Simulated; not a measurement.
# Band gap of BaS (Fm-3m) from density functionals to GW, part 2 of 2

Aim: the gap of BaS (Fm-3m) at several levels of theory on one structure, with the time that each takes.

Density functionals, hybrids and G0W0, plane waves, PAW. Known limits of the many-body steps: finite bands, screening cutoff and k mesh; no spin-orbit coupling in G0W0.

So far. Step 6 (HSE06 on the 4×4×4 mesh): Over mesh and listed points the gap is 3.114 eV, from k = Γ to k = (0.500, 0.000, 0.500). The least direct gap found is 3.243 eV, at k = (0.500, 0.000, 0.500). HSE06 against PBE: 3.114 − 2.206 = +0.908 eV. The runs also differ in mesh (6×6×6 and 4×4×4), so how much of this comes from the functional alone is not known. Step 7 (PBE0 on the 4×4×4 mesh): Over mesh and listed points the gap is 3.810 eV, from k = Γ to k = (0.500, 0.000, 0.500).

In doubt: masses and optical values from hybrid runs of this build are listed as unsure (step 10), which bears on the screening that GW takes from such a start.

## (8) DDH-PBE0 on the 4×4×4 mesh

The input asks for a share of exact exchange of one over the crystal's ε∞, which the program works out first.

This step: DFT, dielectric-dependent PBE0 (fraction 1/eps_inf of PBE), plane waves, PAW; PAW set soft_1.

File input.yaml:

```yaml
crystal:
  lattice:
    - [0.0, 3.19375, 3.19375]
    - [3.19375, 0.0, 3.19375]
    - [3.19375, 3.19375, 0.0]
  atoms:
    - { symbol: Ba, position: [0.0, 0.0, 0.0] }
    - { symbol: S, position: [0.5, 0.5, 0.5] }
  host: atoms
kpoints:
  mp_grid: { grid: [4, 4, 4] }
  band_path:
    path:
      - [0.0, 0.0, 0.0]
      - [0.5, 0.0, 0.5]
      - [0.625, 0.25, 0.625]
      - [0.375, 0.375, 0.75]
      - [0.5, 0.5, 0.5]
      - [0.5, 0.25, 0.75]
    npoints: 1
hamiltonian:
  xc:
    exchange: pbe
    correlation: pbe
    exx: { coeff: inverse_dielectric }
  pseudopotentials: { kind: paw, paw: { folder: soft_1 } }
scf:
  occupations: { method: fixed }
  n_extra_bands: 4
output:
  eigenvalues: true
```

Command:

```
$ dft run input.yaml --threads 24 --pin off --max-ram 82944MiB --backend cuda --events-out ev --progress --plain --runs-dir out --devices 1 --max-vram 78GiB
```

Numbers of over 12 decimals in the logs are rounded to 6 here.

The log of the run:

```text
[...]
the fraction of exact exchange is that of a crystal of Ba1S1
GPUs: using 1 of 1 available (devices: 1).
[...]
a weight of exact exchange comes from the crystal, and the text's number only plans the run
Solving k-mesh 4×4×4 for the fraction of exact exchange
[...]
E sigma→0 (E₀):  -6859.994060 eV
Fermi energy:    4.961318 eV
[...]
--- Band table (eV; the first three rows and the last of 8) ---
  k-point 0: bands = [... 4 lower, -6.2802, 4.9613, 4.9613, 4.9613, 10.0266, 10.3991, 10.3991, 10.3991]
  k-point 1: bands = [... 4 lower, -5.2761, 3.7880, 4.3394, 4.3394, 10.5342, 11.3008, 11.3008, 11.8906]
  k-point 2: bands = [... 4 lower, -4.7604, 2.9384, 3.8572, 3.8572, 11.9441, 12.1755, 13.0277, 13.0277]
  k-point 7: bands = [... 4 lower, -5.4489, 3.8038, 4.4786, 4.4786, 10.7320, 10.7320, 12.9531, 13.4906]
[key lines of the parts left out:]
Free energy (F): -6859.994060 eV
```

It took 6.3 s on 1 × NVIDIA GB200 (shared by 2 runs) with 24 threads of Arm Neoverse V2, shared host; peak memory 1.2 GiB; 21 s of CPU time.

Numbers from this step:

| Item | Value |
| --- | --- |
| gap | 3.540 eV |
| valence top at | Γ |
| conduction bottom at | X |
| least direct gap | 3.671 eV |
| exact-exchange fraction | 0.2089 |

Over mesh and listed points the gap is 3.540 eV, from k = Γ to k = (0.500, 0.000, 0.500). The least direct gap found is 3.671 eV, at k = (0.500, 0.000, 0.500). DDH-PBE0 against PBE0: 3.540 − 3.810 = −0.270 eV, with the same mesh, files and cutoff, and both edges at the same k points.

## (9) G0W0@PBE, 4×4×4 mesh, 418 empty bands, screening to 200 eV, PAW set soft_1 files

G0W0 replaces the xc potential by a self-energy built once from the orbitals of the start. Levels are corrected in the window of bands that the input names, at points of the mesh.

This step: G0W0 on PBE, plane waves, PAW; PAW set soft_1.

File input.yaml:

```yaml
crystal:
  lattice:
    - [0.0, 3.19375, 3.19375]
    - [3.19375, 0.0, 3.19375]
    - [3.19375, 3.19375, 0.0]
  atoms:
    - { symbol: Ba, position: [0.0, 0.0, 0.0] }
    - { symbol: S, position: [0.5, 0.5, 0.5] }
kpoints:
  mp_grid: { grid: [4, 4, 4] }
hamiltonian:
  xc: pbe
  pseudopotentials: { kind: paw, paw: { folder: soft_1 } }
scf:
  occupations: { method: fixed }
gw:
  n_empty_bands: 418
  ecut_chi: 200.0
  qp_bands: [v2, c2]
  qp_kpoints: band_edges
  screening: { model: contour_deformation }
```

The log of the run:

```text
GPUs: using 1 of 1 available (devices: 1).
[...]
GPU FFT provider: cuFFT
GPU libraries: cuBLAS 13.8.1, cuFFT 12.4.0, cuSOLVER 12.3.2
[...]
Crystal: 2 atoms, lattice volume = 65.153 Å³
Basis set: ecut = 420 eV, 1243 PW (Γ)
Bands: 12, of which v1, the nominal top of the filled ones, is band 8 counted from 1 (7 counted from 0)
Symmetry: 48 space group operations
[...]
k-points: 8 of 64
[...]
2    10     11.4422    -6.9739    -4.5253   -11.9418  0.7603    11.8898    11.8848  root
[...]
7     7      5.3850   -17.2865     2.0823   -14.0996  0.7521     4.2530     4.2803  root
     7     8      5.3850   -17.2865     2.0823   -14.0996  0.7521     4.2530     4.2803  root
     7     9     10.1022    -5.7881    -4.1115   -10.3166  0.7869    10.5210    10.5191  root
     7    10     10.1022    -5.7881    -4.1115   -10.3166  0.7869    10.5210    10.5191  root
[key lines of the parts left out:]
SCF converged after 7 iterations
Free energy (F): -6856.016641 eV
Fermi energy:    5.808615 eV
```

The job ended after 2.6 s (1 × NVIDIA GB200 (shared by 2 runs) with 24 threads; peak memory 1.5 GiB).

This step gave:

- bands summed: 426
- RPA ε∞ on this mesh (eigenvalues): 4.644, 4.644, 4.644
- plane waves in the screening matrix: 411
- G0W0 gap over the corrected points: 3.516 eV
- k of the valence top: 0, 0, 0
- k of the conduction bottom: 0, -0.5, -0.5
- starting gap on the mesh: 2.202 eV
- Z at the valence top: 0.7505
- Z at the conduction bottom: 0.8079
- least direct G0W0 gap over the corrected points: 3.644 eV

Over 6 of 8 irreducible mesh points the G0W0 gap is 3.516 eV, from k = Γ to k = (0.000, -0.500, -0.500). The PBE gap of this run on the mesh is 2.202 eV. The two states that bound the G0W0 gap lie that far apart at the start, so the correction of the gap is 3.516 − 2.202 = +1.314 eV.

## (10) G0W0@HSE06, 4×4×4 mesh, 194 empty bands, screening to 120 eV, PAW set soft_1 files

This step: G0W0 on HSE06, plane waves, PAW; PAW set soft_1.

Edit input.yaml of step 9 so:

```diff
@@ -11,3 +11,3 @@
 hamiltonian:
-  xc: pbe
+  xc: hse06
   pseudopotentials: { kind: paw, paw: { folder: soft_1 } }
@@ -16,4 +16,4 @@
 gw:
-  n_empty_bands: 418
-  ecut_chi: 200.0
+  n_empty_bands: 194
+  ecut_chi: 120
   qp_bands: [v2, c2]
```

The log of the run:

```text
GPUs: using 1 of 1 available (devices: 1).
[...]
Crystal: 2 atoms, lattice volume = 65.153 Å³
Basis set: ecut = 420 eV, 1243 PW (Γ)
Bands: 12, of which v1, the nominal top of the filled ones, is band 8 counted from 1 (7 counted from 0)
Symmetry: 48 space group operations
[...]
k-points: 8 of 64
[...]
2     9     11.7266    -4.5359    -3.7315    -8.4752  0.8198    11.9351    11.9344  root
     2    10     11.9505    -6.6352    -4.0996   -11.0729  0.7963    12.2899    12.2886  root
[...]
7     7      4.6874   -17.3967     1.9605   -14.8831  0.7863     4.1302     4.1342  root
     7     8      4.6874   -17.3967     1.9605   -14.8831  0.7863     4.1302     4.1342  root
     7     9     10.5025    -5.4520    -3.7667    -9.5333  0.8191    10.8185    10.8172  root
     7    10     10.5025    -5.4520    -3.7667    -9.5333  0.8191    10.8185    10.8172  root
[key lines of the parts left out:]
Free energy (F): -6861.622576 eV
Fermi energy:    5.157370 eV
```

Elapsed: 6.2 s, on 1 × NVIDIA GB200 (shared by 2 runs) with 24 threads; peak memory 1.3 GiB; 19 s of CPU time.

This step gave:

| Item | Value |
| --- | --- |
| bands summed | 202 |
| RPA ε∞ on this mesh (eigenvalues) | 3.778, 3.778, 3.778 |
| plane waves in the screening matrix | 181 |
| G0W0 gap over the corrected points | 3.874 eV |
| k of the valence top | 0, 0, 0 |
| k of the conduction bottom | 0, -0.5, -0.5 |
| starting gap on the mesh | 3.114 eV |
| Z at the valence top | 0.7850 |
| Z at the conduction bottom | 0.8347 |
| least direct G0W0 gap over the corrected points | 4.011 eV |

Over 6 of 8 irreducible mesh points the G0W0 gap is 3.874 eV, from k = Γ to k = (0.000, -0.500, -0.500). The HSE06 gap of this run on the mesh is 3.114 eV. The two states that bound the G0W0 gap lie that far apart at the start, so the correction of the gap is 3.874 − 3.114 = +0.760 eV. G0W0@HSE06 against G0W0@PBE with 202 bands (a further run, in the table below): 3.874 − 3.408 = +0.466 eV, with the same mesh, files and cutoffs, and both edges at the same k points.

## (11) G0W0@LDA, 4×4×4 mesh, 194 empty bands, screening to 120 eV, PAW set soft_1 files

This step: G0W0 on LDA, plane waves, PAW; PAW set soft_1.

Edit input.yaml of step 10 so:

```diff
@@ -11,4 +11,4 @@
 hamiltonian:
-  xc: hse06
-  pseudopotentials: { kind: paw, paw: { folder: soft_1 } }
+  xc: lda
+  pseudopotentials: { kind: paw, paw: { folder: soft_1 }, xc_functional: pbe }
 scf:
```

The log of the run:

```text
GPUs: using 1 of 1 available (devices: 1).
[...]
GPU FFT provider: cuFFT
GPU libraries: cuBLAS 13.8.1, cuFFT 12.4.0, cuSOLVER 12.3.2
[...]
Crystal: 2 atoms, lattice volume = 65.153 Å³
Basis set: ecut = 420 eV, 1243 PW (Γ)
Bands: 12, of which v1, the nominal top of the filled ones, is band 8 counted from 1 (7 counted from 0)
Symmetry: 48 space group operations
[...]
k-points: 8 of 64
[...]
2    10     11.0406    -6.9943    -4.5535   -12.2923  0.7531    11.8062    11.7851  root
[...]
7     7      5.1045   -17.2091     2.1767   -14.2589  0.7478     4.3174     4.3310  root
     7     8      5.1045   -17.2091     2.1767   -14.2589  0.7478     4.3174     4.3310  root
     7     9      9.6798    -5.8144    -4.1451   -10.6981  0.7848    10.4318    10.4183  root
     7    10      9.6798    -5.8144    -4.1451   -10.6981  0.7848    10.4318    10.4183  root
[key lines of the parts left out:]
SCF converged after 7 iterations
Free energy (F): -6653.546836 eV
Fermi energy:    5.553040 eV
```

Run time: 2 s. Hardware: 1 × NVIDIA GB200 (shared by 2 runs) with 24 threads; peak memory 1.2 GiB.

This step gave:

| Quantity | Value |
| --- | --- |
| bands summed | 202 |
| RPA ε∞ on this mesh (eigenvalues) | 5.020, 5.020, 5.020 |
| plane waves in the screening matrix | 181 |
| G0W0 gap over the corrected points | 3.350 eV |
| k of the valence top | 0, 0, 0 |
| k of the conduction bottom | 0, -0.5, -0.5 |
| starting gap on the mesh | 2.001 eV |
| Z at the valence top | 0.7463 |
| Z at the conduction bottom | 0.8031 |
| least direct G0W0 gap over the corrected points | 3.476 eV |

Over 6 of 8 irreducible mesh points the G0W0 gap is 3.350 eV, from k = Γ to k = (0.000, -0.500, -0.500). The LDA gap of this run on the mesh is 2.001 eV. The two states that bound the G0W0 gap lie that far apart at the start, so the correction of the gap is 3.350 − 2.001 = +1.349 eV. G0W0@LDA against G0W0@HSE06 with 202 bands: 3.350 − 3.874 = −0.524 eV, with the same mesh, files and cutoffs, and both edges at the same k points.

## (12) All levels together

Each gap is the least one over the points named; times are wall times on shared hosts, not benchmarks. A G0W0 time includes the run's own self-consistent start. Runs with listed points see these and the mesh alone, so an edge that moves elsewhere is missed. Rows marked * are further runs, not shown as steps, whose inputs differ from the G0W0 step on the same start in the columns given; solver thresholds can differ too. Symmetry makes (0.500, 0.000, 0.500) and (0.000, -0.500, -0.500) one point.

```csv
level,mesh,"files, cutoff","bands summed, screening",points,gap (eV),valence top,conduction bottom,least direct gap (eV),time
LDA,6×6×6,"soft_1 PAW, 420 eV",-,mesh and listed points,2.007,Γ,"(0.500, 0.000, 0.500)",2.116,1.3 s
PBE,6×6×6,"soft_1 PAW, 420 eV",-,mesh and path,2.206,Γ,"(0.500, 0.000, 0.500)",2.311,1.5 s
PBE+SOC,6×6×6,"soft_1 PAW, 420 eV",-,mesh and listed points,2.161,Γ,"(0.500, 0.000, 0.500)",2.230,1.4 s
r2SCAN,6×6×6,"soft_1 PAW, 500 eV",-,mesh and listed points,2.554,Γ,"(0.500, 0.000, 0.500)",2.657,1.9 s
HSE06,4×4×4,"soft_1 PAW, 420 eV",-,mesh and listed points,3.114,Γ,"(0.500, 0.000, 0.500)",3.243,2.9 s
PBE0,4×4×4,"soft_1 PAW, 420 eV",-,mesh and listed points,3.810,Γ,"(0.500, 0.000, 0.500)",3.946,4.1 s
DDH-PBE0,4×4×4,"soft_1 PAW, 420 eV",-,mesh and listed points,3.540,Γ,"(0.500, 0.000, 0.500)",3.671,6.3 s
G0W0@PBE*,4×4×4,"soft_1 PAW, 420 eV","76, 60 eV",6 of 8 irreducible mesh points,3.233,Γ,"(0.000, -0.500, -0.500)",3.368,1.6 s
G0W0@PBE*,4×4×4,"soft_1 PAW, 420 eV","202, 120 eV",6 of 8 irreducible mesh points,3.408,Γ,"(0.000, -0.500, -0.500)",3.538,2.2 s
G0W0@PBE,4×4×4,"soft_1 PAW, 420 eV","426, 200 eV",6 of 8 irreducible mesh points,3.516,Γ,"(0.000, -0.500, -0.500)",3.644,2.6 s
G0W0@HSE06,4×4×4,"soft_1 PAW, 420 eV","202, 120 eV",6 of 8 irreducible mesh points,3.874,Γ,"(0.000, -0.500, -0.500)",4.011,6.2 s
G0W0@LDA,4×4×4,"soft_1 PAW, 420 eV","202, 120 eV",6 of 8 irreducible mesh points,3.350,Γ,"(0.000, -0.500, -0.500)",3.476,2 s
```

## (13) Summary of results

| Item | Value |
| --- | --- |
| LDA, over mesh and listed points | 2.007 eV |
| PBE, over mesh and path | 2.206 eV |
| PBE+SOC, over mesh and listed points | 2.161 eV |
| r2SCAN, over mesh and listed points | 2.554 eV |
| HSE06, over mesh and listed points | 3.114 eV |
| PBE0, over mesh and listed points | 3.810 eV |
| DDH-PBE0, over mesh and listed points | 3.540 eV |
| G0W0@PBE (426 bands, 4×4×4), over 6 of 8 irreducible mesh points | 3.516 eV |
| G0W0@HSE06, over 6 of 8 irreducible mesh points | 3.874 eV |
| G0W0@LDA, over 6 of 8 irreducible mesh points | 3.350 eV |
| known limits | finite bands, screening cutoff and k mesh; no spin-orbit coupling in G0W0 |

What this shows: The rows run from 2.007 eV (LDA) to 3.874 eV (G0W0@HSE06). They differ in mesh, plane-wave cutoff, bands and screening cutoff of G0W0 and the points over which the gap was sought as well as in level, so only pairs that share these are like for like. PBE against LDA: 2.206 − 2.007 = +0.199 eV, with the same mesh, files and cutoff, and both edges at the same k points. PBE+SOC against PBE: 2.161 − 2.206 = −0.045 eV, with the same mesh, set of files (read in its fully relativistic form for the spin-orbit run) and cutoff, and both edges at the same k points. The spin-orbit run sees mesh and listed points alone, so its gap is an upper bound: the coupling can move an edge off these points, and the change over the zone, its sign included where it is small, is not known. PBE0 against HSE06: 3.810 − 3.114 = +0.696 eV, with the same mesh, files and cutoff, and both edges at the same k points. DDH-PBE0 against PBE0: 3.540 − 3.810 = −0.270 eV, with the same mesh, files and cutoff, and both edges at the same k points. G0W0@HSE06 against G0W0@PBE with 202 bands: 3.874 − 3.408 = +0.466 eV, with the same mesh, files and cutoffs, and both edges at the same k points. G0W0@LDA against G0W0@HSE06 with 202 bands: 3.350 − 3.874 = −0.524 eV, with the same mesh, files and cutoffs, and both edges at the same k points. The dielectric-dependent hybrid took 0.209 of exact exchange, against 0.25 in PBE0. G0W0@PBE (426 bands, 4×4×4) moves the gap of its own start on the mesh by 3.516 − 2.202 = +1.314 eV, between the same two levels. Both edges that PBE shows over mesh and path lie at k points where levels were corrected. Levels at other points were not corrected, so a lower G0W0 gap elsewhere in the zone is not ruled out. G0W0@HSE06 moves the gap of its own start on the mesh by 3.874 − 3.114 = +0.760 eV, between the same two levels. Both edges that HSE06 shows over mesh and listed points lie at k points where levels were corrected. Levels at other points were not corrected, so a lower G0W0 gap elsewhere in the zone is not ruled out. G0W0@LDA moves the gap of its own start on the mesh by 3.350 − 2.001 = +1.349 eV, between the same two levels. Both edges that LDA shows over mesh and listed points lie at k points where levels were corrected. Levels at other points were not corrected, so a lower G0W0 gap elsewhere in the zone is not ruled out. What spin-orbit coupling does to the G0W0 levels was not computed, so no sum with the G0W0 gap is formed. For G0W0@PBE: from 76 bands and 60 eV to 426 bands and 200 eV the gap moves by 3.516 − 3.233 = +0.283 eV (rung by rung 3.233, 3.408, 3.516 eV); bands and screening cutoff rise together, so their parts are not told apart. A line in one over the bands through the two highest rungs gives 3.516 + (3.516 − 3.408) × 202 / (426 − 202) = 3.613 eV, and through the pair below 3.408 + (3.408 − 3.233) × 76 / (202 − 76) = 3.514 eV. The two differ by 0.099 eV, not under the 0.030 eV asked, so the law does not hold well over these rungs and the limit is not known. The other G0W0 rows are shown at one basis each (202 bands), so their distance from the limit is not known here. The G0W0 runs are scalar-relativistic. No pair of G0W0 runs that differ in the mesh alone is shown (4×4×4 is a supercell whose nearest images lie 18 Å apart), so the error from the mesh is not known here. G0W0@PBE runs of this series with other atomic data on the same mesh, not shown as steps, give 3.391 eV (hard PAW, 510 eV, 202 bands, screening to 120 eV; the table's row with the same empty bands and screening cutoff has 3.408 eV); where bands and cutoffs differ too, the part of the files is not isolated.

[Paths, hosts, dates, memory and timing lines, banners, echoed tables and standing remarks are left out of the program output.]

[Logs are printed without paths, hosts, clocks, repeated set-up lines and the standing remarks that a program may print on its own settings, such as how far it seeks lower states.]

[Runs of the session that timed out or met a known fault of the program may be left out.]

[Cells called generated may have been cut or substituted from an entry of the Crystallography Open Database or the Materials Project.]

[Hosts, paths, dates, database ids (printed as entryN), source tags and the programs' standing remarks are cut or masked in the printed files.]

[Where an RPA ε∞ is given, it is that of the G0W0 mesh and is not shown converged in it. Names of k-points follow the symmetry that the program found, which can be lower than the space group named. Band edges on a path are those of the sampled points; other points can move an edge, and change direct to indirect where valleys lie close.]

[Hybrid gaps are those of their k-mesh and are not shown converged in it.]
